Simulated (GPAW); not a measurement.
**Cost against accuracy in the optics of NiS**

Settings are changed, step by step, from a base run on NiS.

Calculated with GPAW 26.7.0; DFT, PBE, plane-wave PAW (GPAW data sets), scalar-relativistic, RPA, optical limit.

**1. The structure**

It takes space group P6_3mc (No. 186, hexagonal). Conventional cell: a = 3.446 Å, b = 3.446 Å, c = 5.405 Å, α = 90.00°, β = 90.00°, γ = 120.00°. Nearest to Ni lie 6 S at 2.33 to 2.48 Å. Nearest to S lie 6 Ni at 2.33 to 2.48 Å. Farther neighbours and most contacts between anions are not listed.

**2. Ground state**

First the ground state: is it a metal or has it a gap?

This step: DFT, PBE, plane-wave PAW (GPAW data sets), scalar-relativistic, ground state (GPAW 26.7.0).

gs.py reads:

```python
from ase import Atoms
from ase.dft.bandgap import bandgap
from gpaw import GPAW, PW, FermiDirac

atoms = Atoms(['Ni', 'Ni', 'S', 'S'],
              cell=[[3.44560000, 0.00000000, 0.00000000],
                    [-1.72280000, 2.98397713, 0.00000000],
                    [0.00000000, 0.00000000, 5.40500000]],
              scaled_positions=[[0.00000000, 0.00000000, 0.50000000],
                                [0.00000000, 0.00000000, 0.00000000],
                                [0.66666667, 0.33333333, 0.77500000],
                                [0.33333333, 0.66666667, 0.27500000]],
              pbc=[True, True, True])
atoms.set_initial_magnetic_moments([1.0, 1.0, 0.0, 0.0])
atoms.calc = GPAW(mode=PW(400), xc='PBE', kpts={'size': (8, 8, 4), 'gamma': True},
                  occupations=FermiDirac(0.05), maxiter=150, txt='gs.txt')
print('energy (eV)', atoms.get_potential_energy())
print('Fermi level (eV)', atoms.calc.get_fermi_level())
print('valence electrons', atoms.calc.get_number_of_electrons())
print('gap (eV)', bandgap(atoms.calc, output=None)[0])
print('direct gap (eV)', bandgap(atoms.calc, direct=True, output=None)[0])
print('moments', atoms.get_magnetic_moments().round(3).tolist())
atoms.calc.write('gs.gpw')
```

On the command line:

```sh
$ OMP_NUM_THREADS=1 python gs.py
```

Numbers of over 12 decimals in the logs are rounded to 6 here.

What it wrote:

```text
__  _  _
 | _ |_)|_||  |
 |__||  | ||/\| - 26.7.0

Versions:
  Python: 3.12.14
  ASE:    3.29.0
  Numpy:  2.5.5
  Scipy:  1.18.1
  Libxc:  7.0.0

Input parameters:
  mode=PW(ecut=400.0),
  kpts=MonkhorstPack(size=(8, 8, 4), gamma=True),
  maxiter=150,
  occupations=Occupations(name='fermi-dirac', width=0.05, fixmagmom=False),
  xc=XC(name='PBE')

Diagonalizing LCAO Hamiltonian
Converting LCAO to pw mode

            S

[...]
|         29 |        18.496 |     0.000 |        18.496 |     0.000 |
|        ... |               |           |               |           |
|         31 |        19.280 |     0.000 |        19.280 |     0.000 |

No gap
No difference between direct/indirect transitions

--- standard output ---
energy (eV) -23.552993
Fermi level (eV) 8.333842
valence electrons 44.0
gap (eV) 0.0
direct gap (eV) 0.0
moments [-0.004, 0.004, 0.0, -0.0]
[key lines of the parts left out:]
Converged in 16 steps
Free energy:     -23.564163
dipole moment: (-6.932628, -12.007666, -10.437145)  # |e|*Ang
```

Wall time 56 s (1 thread of Arm Neoverse V2, shared host); peak memory 0.18 GiB.

Read-outs, printed or worked out from the files:

```
energy       : -23.55 eV
Fermi energy : 8.334 eV
electrons    : 44
site moments : -0.004, 0.004, 0, 0 μB
```

There are states at the Fermi level within the smearing, so the occupations stay smeared and the carriers get a Drude term.

**3. Bands for the response**

The response needs many more empty bands than the density does.

This step: DFT, PBE, plane-wave PAW (GPAW data sets), scalar-relativistic, bands at fixed density (GPAW 26.7.0).

nscf.py reads:

```python
from ase.dft.bandgap import bandgap
from gpaw import GPAW, FermiDirac

calc = GPAW('gs.gpw').fixed_density(kpts={'size': (12, 12, 6), 'gamma': True}, nbands=56, convergence={'bands': 50},
                                    occupations=FermiDirac(0.05), txt='nscf.txt')
print('gap (eV)', bandgap(calc, output=None)[0])
print('direct gap (eV)', bandgap(calc, direct=True, output=None)[0])
print('top band over the Fermi level (eV)', min(calc.get_eigenvalues(kpt=k)[49] for k in range(len(calc.get_ibz_k_points()))) - calc.get_fermi_level())
calc.write('full.gpw', mode='all')
```

On the command line:

```sh
$ OMP_NUM_THREADS=1 python nscf.py
```

What it wrote:

```text
Diagonalizing LCAO Hamiltonian
Converting LCAO to pw mode
convergence criteria:
- Maximum integral of absolute [eigenst]ate change: 4e-08 eV^2 / valence electron
maximum number of iterations: 150

SCF iterations
|iter     |      energy | eigst |  dens |  magmom |
|iter:   1||             | +3.03 |       |  -0.0002|
|iter:   2||             | +2.22 |       |  -0.0002|
|iter:   3||             | +1.34 |       |  -0.0002|
[...]
|iter:  11||             | -6.31 |       |  -0.0002|
|iter:  12||             | -7.07 |       |  -0.0002|
|iter:  13||             | -7.58c|       |  -0.0002|
SCF steps: 13
  __  _  _
 | _ |_)|_||  |
 |__||  | ||/\| - 26.7.0

Versions:
  Python: 3.12.14
  ASE:    3.29.0
  Numpy:  2.5.5
  Scipy:  1.18.1
  Libxc:  7.0.0

Input parameters:
  mode=PW(ecut=400.0),
  convergence={'bands': 50},
  gpts=array([16, 16, 25]),
  kpts=MonkhorstPack(size=(12, 12, 6), gamma=True),
  maxiter=150,
  nbands=56,
  occupations=Occupations(name='fermi-dirac', width=0.05, fixmagmom=False),
  parallel={},
  xc=XC(name='PBE')

--- standard output ---
gap (eV) 0.0
direct gap (eV) 0.0
top band over the Fermi level (eV) 25.882041
```

It took 3.4 min on 1 thread; peak memory 0.37 GiB.

**4. Dielectric function, RPA**

Transitions between filled and empty bands, summed over the zone, give the optical response, so mesh, band count and broadening shape it.

The induced potential is part of this response.

This step: DFT, PBE, plane-wave PAW (GPAW data sets), scalar-relativistic, RPA, optical limit (GPAW 26.7.0).

df.py reads:

```python
from gpaw.response.df import DielectricFunction

df = DielectricFunction('full.gpw', frequencies={'type': 'nonlinear', 'domega0': 0.03, 'omega2': 8},
                        ecut=50,
                        eta=0.1,
                        nbands=50,
                        rate=0.2,
                        txt='df.txt')
for direction in ['x', 'z']:
    df.get_dielectric_function(xc='RPA', direction=direction, filename=f'df_{direction}.csv')
```

On the command line:

```sh
$ OMP_NUM_THREADS=1 python df.py
```

What it wrote:

```text
Using integrator: PointIntegrator
NonLinearFrequencyDescriptor(from 0.000 to 93.938 eV, 535 points)
Nonperiodic BCs:  [False False False]
Using integrator: PointIntegrator
NonLinearFrequencyDescriptor(from 0.000 to 93.938 eV, 535 points)
Nonperiodic BCs:  [False False False]
Using integrator: PointIntegrator

Calculating chi0 body with:
    Ground state adapter containing:
    Number of spins: 2
    Number of kpoints: 864
    Number of irreducible kpoints: 100
    Number of completely occupied states: 20
    Number of partially occupied states: 24

[...]
Integral kind: spectral function wings

Calculating drude chi0 with:
    Number of frequency points:535
    Plasma frequency decay rate: 0.2 eV

    Ground state adapter containing:
    Number of spins: 2
    Number of kpoints: 864
    Number of irreducible kpoints: 100
    Number of completely occupied states: 20
    Number of partially occupied states: 24

Symmetries of q_c:
    Direct symmetries (Uq -> q): 6
    Indirect symmetries (TUq -> q): 6
In total 12 allowed symmetries.

100 groups of equivalent kpoints. 88.425926% reduction.

Integral kind: intraband
Plasma frequency:
[[4.  +0.j 0.  -0.j 0.  -0.j]
 [0.  -0.j 4.  +0.j 0.  -0.j]
 [0.  +0.j 0.  -0.j 5.39+0.j]]
```

Elapsed: 33 s, on 1 thread; peak memory 0.27 GiB.

The Im ε has structure finer than the step of the table below, so its rows give means over 0.5 eV, whole bins alone (the curve runs from 0.619 to 15.0 eV). Peaks (eV: height): E ∥ x 4.52: 7.65, 5.56: 8.11, 8.58: 6.15; E ∥ z 2.55: 10.3, 4.56: 8.75, 4.93: 7.58, 8.21: 6.50.

Sum at mesh points, not converged in k. Table of Im ε by photon energy; means over each step:

```csv
photon energy (eV),E ∥ x,E ∥ z
1.0,44.3,42.6
1.5,20.1,14.1
2.0,12.1,8.86
2.5,9.78,9.77
3.0,4.54,7.20
3.5,2.58,3.14
4.0,3.22,3.27
4.5,6.66,7.31
5.0,6.43,6.44
5.5,7.56,4.23
6.0,5.93,3.82
6.5,3.96,2.94
7.0,3.59,3.41
7.5,4.49,4.49
8.0,5.31,5.86
8.5,5.72,5.37
9.0,5.48,4.66
9.5,5.20,3.96
10.0,3.84,3.33
10.5,2.83,3.22
11.0,3.07,3.00
11.5,3.35,2.86
12.0,2.64,2.47
12.5,2.20,2.30
13.0,1.99,2.00
13.5,1.65,1.73
14.0,1.43,1.56
14.5,1.42,1.38
```

**5. Fewer bands**

Transitions reach only as high as the empty bands summed, and the bands left out also lower the static response.

Edit df.py of step 4 so:

```diff
@@ -5,6 +5,6 @@
                         eta=0.1,
-                        nbands=50,
+                        nbands=31,
                         rate=0.2,
                         txt='df.txt')
-for direction in ['x', 'z']:
+for direction in ['x']:
     df.get_dielectric_function(xc='RPA', direction=direction, filename=f'df_{direction}.csv')
```

On the command line:

```sh
$ OMP_NUM_THREADS=1 python df.py
```

What it wrote:

```text
Using integrator: PointIntegrator
NonLinearFrequencyDescriptor(from 0.000 to 75.754 eV, 514 points)
Nonperiodic BCs:  [False False False]
Using integrator: PointIntegrator
NonLinearFrequencyDescriptor(from 0.000 to 75.754 eV, 514 points)
Nonperiodic BCs:  [False False False]
Using integrator: PointIntegrator

Calculating chi0 body with:
    Ground state adapter containing:
    Number of spins: 2
    Number of kpoints: 864
    Number of irreducible kpoints: 100
    Number of completely occupied states: 20
    Number of partially occupied states: 24

[...]
Integral kind: spectral function wings

Calculating drude chi0 with:
    Number of frequency points:514
    Plasma frequency decay rate: 0.2 eV

    Ground state adapter containing:
    Number of spins: 2
    Number of kpoints: 864
    Number of irreducible kpoints: 100
    Number of completely occupied states: 20
    Number of partially occupied states: 24

Symmetries of q_c:
    Direct symmetries (Uq -> q): 6
    Indirect symmetries (TUq -> q): 6
In total 12 allowed symmetries.

100 groups of equivalent kpoints. 88.425926% reduction.

Integral kind: intraband
Plasma frequency:
[[4.  +0.j 0.  -0.j 0.  -0.j]
 [0.  -0.j 4.  +0.j 0.  -0.j]
 [0.  +0.j 0.  -0.j 5.39+0.j]]
```

Elapsed: 18 s, on 1 thread; peak memory 0.27 GiB.

The runs together. Im ε against photon energy; read off at these points:

```csv
photon energy (eV),base run,fewer bands
0.750,72.3,72.3
1.000,41.9,41.9
1.250,28.2,28.2
1.500,19.2,19.2
1.750,14.3,14.3
2.000,11.9,11.9
2.250,10.5,10.4
2.500,11.1,11.1
2.750,6.52,6.57
3.000,4.49,4.51
3.250,3.26,3.27
3.500,2.33,2.33
3.750,2.52,2.51
4.000,2.81,2.80
4.250,4.98,4.95
4.500,7.56,7.55
4.750,5.97,5.96
5.000,6.46,6.44
5.250,7.25,7.23
5.500,7.75,7.74
5.565,8.10,8.09
5.750,7.01,7.00
6.000,5.80,5.80
6.250,4.85,4.86
6.500,3.86,3.87
6.750,3.66,3.68
7.000,3.32,3.33
7.250,4.13,4.14
7.500,4.30,4.31
7.750,5.49,5.50
7.847,5.88,5.88
8.000,5.08,5.09
8.250,5.38,5.38
8.500,6.01,6.00
8.578,6.15,6.15
8.750,5.03,5.05
9.000,5.69,5.70
9.250,5.52,5.54
9.500,5.34,5.38
9.750,4.60,4.65
10.000,3.93,3.96
10.250,2.91,2.83
10.500,2.85,2.72
10.750,2.84,2.63
11.000,3.09,2.86
11.250,3.44,3.13
11.500,3.43,-
11.750,2.85,-
12.000,2.71,-
12.250,2.34,-
12.500,2.15,-
12.750,2.10,-
13.000,2.04,-
13.250,1.80,-
13.500,1.61,-
13.750,1.56,-
14.000,1.40,-
14.250,1.41,-
14.500,1.44,-
14.750,1.36,-
```

The most distinct maxima of the Im ε (base run) lie at 4.52, 5.56 and 8.58 eV, the highest at 5.56 eV. 

**6. Broadening, 0.3 eV**

The broadening is typed; it stands in for lifetimes and for the finite mesh, and it sets peak heights.

Edit df.py of step 5 so:

```diff
@@ -4,4 +4,4 @@
                         ecut=50,
-                        eta=0.1,
-                        nbands=31,
+                        eta=0.3,
+                        nbands=50,
                         rate=0.2,
```

On the command line:

```sh
$ OMP_NUM_THREADS=1 python df.py
```

What it wrote:

```text
Using integrator: PointIntegrator
NonLinearFrequencyDescriptor(from 0.000 to 93.938 eV, 535 points)
Nonperiodic BCs:  [False False False]
Using integrator: PointIntegrator
NonLinearFrequencyDescriptor(from 0.000 to 93.938 eV, 535 points)
Nonperiodic BCs:  [False False False]
Using integrator: PointIntegrator

Calculating chi0 body with:
    Ground state adapter containing:
    Number of spins: 2
    Number of kpoints: 864
    Number of irreducible kpoints: 100
    Number of completely occupied states: 20
    Number of partially occupied states: 24

[...]
Integral kind: spectral function wings

Calculating drude chi0 with:
    Number of frequency points:535
    Plasma frequency decay rate: 0.2 eV

    Ground state adapter containing:
    Number of spins: 2
    Number of kpoints: 864
    Number of irreducible kpoints: 100
    Number of completely occupied states: 20
    Number of partially occupied states: 24

Symmetries of q_c:
    Direct symmetries (Uq -> q): 6
    Indirect symmetries (TUq -> q): 6
In total 12 allowed symmetries.

100 groups of equivalent kpoints. 88.425926% reduction.

Integral kind: intraband
Plasma frequency:
[[4.  +0.j 0.  -0.j 0.  -0.j]
 [0.  -0.j 4.  +0.j 0.  -0.j]
 [0.  +0.j 0.  -0.j 5.39+0.j]]
```

It took 33 s on 1 thread; peak memory 0.27 GiB.

The Im ε has structure finer than the step of the table below, so its rows give means over 0.5 eV, whole bins alone (the curve runs from 0.619 to 15.0 eV). Peaks (eV: height): base run 4.52: 7.65, 5.56: 8.11, 8.58: 6.15; broadening, 0.3 eV 5.47: 6.81, 8.52: 5.36.

The runs together. Im ε against photon energy; means over each step:

```csv
photon energy (eV),base run,"broadening, 0.3 eV"
1.0,44.3,47.3
1.5,20.1,22.3
2.0,12.1,13.5
2.5,9.78,9.65
3.0,4.54,5.76
3.5,2.58,3.86
4.0,3.22,4.17
4.5,6.66,5.93
5.0,6.43,6.34
5.5,7.56,6.71
6.0,5.93,5.70
6.5,3.96,4.36
7.0,3.59,3.99
7.5,4.49,4.52
8.0,5.31,5.06
8.5,5.72,5.30
9.0,5.48,5.20
9.5,5.20,4.83
10.0,3.84,3.85
10.5,2.83,3.10
11.0,3.07,3.10
11.5,3.35,3.10
12.0,2.64,2.64
12.5,2.20,2.26
13.0,1.99,2.00
13.5,1.65,1.71
14.0,1.43,1.51
14.5,1.42,1.42
```

**7. Carrier damping, 0.4 eV**

The carriers' scattering rate is a typed number in the Drude term.

Edit df.py of step 6 so:

```diff
@@ -4,5 +4,5 @@
                         ecut=50,
-                        eta=0.3,
+                        eta=0.1,
                         nbands=50,
-                        rate=0.2,
+                        rate=0.4,
                         txt='df.txt')
```

On the command line:

```sh
$ OMP_NUM_THREADS=1 python df.py
```

What it wrote:

```text
Using integrator: PointIntegrator
NonLinearFrequencyDescriptor(from 0.000 to 93.938 eV, 535 points)
Nonperiodic BCs:  [False False False]
Using integrator: PointIntegrator
NonLinearFrequencyDescriptor(from 0.000 to 93.938 eV, 535 points)
Nonperiodic BCs:  [False False False]
Using integrator: PointIntegrator

Calculating chi0 body with:
    Ground state adapter containing:
    Number of spins: 2
    Number of kpoints: 864
    Number of irreducible kpoints: 100
    Number of completely occupied states: 20
    Number of partially occupied states: 24

[...]
Integral kind: spectral function wings

Calculating drude chi0 with:
    Number of frequency points:535
    Plasma frequency decay rate: 0.4 eV

    Ground state adapter containing:
    Number of spins: 2
    Number of kpoints: 864
    Number of irreducible kpoints: 100
    Number of completely occupied states: 20
    Number of partially occupied states: 24

Symmetries of q_c:
    Direct symmetries (Uq -> q): 6
    Indirect symmetries (TUq -> q): 6
In total 12 allowed symmetries.

100 groups of equivalent kpoints. 88.425926% reduction.

Integral kind: intraband
Plasma frequency:
[[4.  +0.j 0.  -0.j 0.  -0.j]
 [0.  -0.j 4.  +0.j 0.  -0.j]
 [0.  +0.j 0.  -0.j 5.39+0.j]]
```

Run time: 33 s. Hardware: 1 thread; peak memory 0.27 GiB.

The runs together. The Im ε by photon energy; read off at these points:

```csv
photon energy (eV),base run,"carrier damping, 0.4 eV"
0.750,72.3,-
1.000,41.9,-
1.250,28.2,30.5
1.500,19.2,20.6
1.750,14.3,15.2
2.000,11.9,12.6
2.250,10.5,11.0
2.500,11.1,11.4
2.750,6.52,6.81
3.000,4.49,4.72
3.250,3.26,3.44
3.500,2.33,2.47
3.750,2.52,2.64
4.000,2.81,2.91
4.250,4.98,5.06
4.500,7.56,7.63
4.750,5.97,6.03
5.000,6.46,6.51
5.250,7.25,7.29
5.500,7.75,7.78
5.565,8.10,8.14
5.750,7.01,7.05
6.000,5.80,5.83
6.250,4.85,4.88
6.500,3.86,3.88
6.750,3.66,3.68
7.000,3.32,3.34
7.250,4.13,4.15
7.500,4.30,4.32
7.750,5.49,5.50
7.847,5.88,5.89
8.000,5.08,5.09
8.250,5.38,5.40
8.500,6.01,6.02
8.578,6.15,6.16
8.750,5.03,5.04
9.000,5.69,5.70
9.250,5.52,5.53
9.500,5.34,5.35
9.750,4.60,4.60
10.000,3.93,3.93
10.250,2.91,2.92
10.500,2.85,2.86
10.750,2.84,2.85
11.000,3.09,3.09
11.250,3.44,3.45
11.500,3.43,3.44
11.750,2.85,2.85
12.000,2.71,2.71
12.250,2.34,2.34
12.500,2.15,2.15
12.750,2.10,2.10
13.000,2.04,2.05
13.250,1.80,1.80
13.500,1.61,1.62
13.750,1.56,1.56
14.000,1.40,1.40
14.250,1.41,1.41
14.500,1.44,1.44
14.750,1.36,1.36
```

**8. What came out**

What this shows: The carriers' damping of 0.2 eV is typed, not computed; it shapes the response at the lowest energies. The magnetic state comes from one start and need not be the lowest. In this version of GPAW the matrix elements of the optical limit are incomplete, which can lower ε − 1 by up to a tenth where first-row anions or d states rule, and shift it by more in d metals. GPAW's carrier term has the form −ωp²/(ω + i·rate)², which damps like twice the rate and fails at low energy, so the curves leave the lowest energies out. In the base run the sum runs over mesh points 0.19 Å⁻¹ apart with no interpolation, so peaks are partly noise of the mesh, and the Drude plasma energy, a sum over the Fermi surface, isn't converged.

[Machine, clock and banner lines and Python warnings are left out of the logs.]

[Logs are printed without paths, hosts, clocks, repeated set-up lines and the standing remarks that a program may print on its own settings, such as how far it seeks lower states.]

[Hosts, paths, dates, database ids (printed as entryN), source tags and the programs' standing remarks are cut or masked in the printed files.]
